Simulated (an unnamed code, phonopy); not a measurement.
# AlN: optical frequency at Gamma without the LO-TO term, mode 7 against V/V0, fitted and tested on a withheld row

The database entry behind the starting cell differs from later determinations by our own check (inner coordinate u about 0.002 short), so it need not match the best structure at ambient conditions.

System: AlN, 2 Al and 2 N in the cell, space group P6_3mc. Cell as run: a = 3.089, b = 3.089, c = 4.943 Å, angles 90.0, 90.0, 120.0°, 4 atoms. From the study “Grüneisen parameters and expansion of AlN (P6_3mc)”.

Method: DFT LDA, scalar-relativistic, plane waves, PAW (unnamed code). Settings shared by all rows: cutoff 420 eV.

The table, with one value held back:

```tsv
V/V0	optical frequency at Gamma without the LO-TO term, mode 7 (cm⁻¹)
0.97	?
0.985	632.87
1	620.10
1.015	607.51
1.03	595.13
1.05	578.93
```

Fit the rows given and predict the optical frequency at Gamma without the LO-TO term, mode 7 at V/V0 = 0.97.

**Law.** A mode with a constant Grüneisen parameter γ obeys ln ω = const − γ ln V, a straight line in u = ln(V/1.015). In symbols, ln ω = c0 + c1 u, with optical frequency at Gamma without the LO-TO term, mode 7 in cm⁻¹.

**Fit.** Least squares on 5 rows: the means are 7.3620e-4 for u and 6.40792 for ln ω; the sums about the means are Sxx = 0.00248365 and Sxy = -0.00346314. So c1 = Sxy/Sxx = -1.3944 and c0 = 6.40792 − c1 × 7.3620e-4 = 6.40895.

```tsv
V/V0	u	ln ω	computed	fit	computed − fit
0.985	-0.030002	6.4503	632.87	633.199	-0.329
1	-0.014889	6.4299	620.10	619.995	0.105
1.015	0	6.4094	607.51	607.256	0.254
1.03	0.01467	6.3888	595.13	594.960	0.170
1.05	0.033902	6.3612	578.93	579.217	-0.287
```

The slope gives γ = −c1 = 1.39: the frequency falls as the cell expands.

**Prediction.** At V/V0 = 0.97, u = -0.045348, the fit gives ln ω = 6.4722, so the law predicts 646.895 cm⁻¹. The computed value is 645.79 cm⁻¹, 1.105 below the prediction (0.2 % of it). The row lies beyond the fitted rows, so this is an extrapolation.

So the prediction fails: the law follows the fitted rows but not this one.

Measured cost of this study's runs, whether or not they are used above (unnamed code, LDA, AlN, 4 atoms, cutoff 420 eV), all on 4 threads of Arm Neoverse V2, shared host:

| run | k-mesh | q-mesh | runs | wall time |
| --- | --- | --- | --- | --- |
| SCF | 6×6×4 | – | 1 | 0.34 s |
| cell relaxation | 9×9×6 | – | 7 | 1.3 to 5.1 s each |
| DFPT phonons | 9×9×6 | 3×3×2 | 6 | 80 to 83 s each |

[Logs are printed without paths, hosts, clocks, repeated set-up lines and the standing remarks that a program may print on its own settings, such as how far it seeks lower states.]

[Hosts, paths, dates, database ids (printed as entryN), source tags and the programs' standing remarks are cut or masked in the printed files.]

[A step with changed settings may run another functional than the one named; its input shows which.]
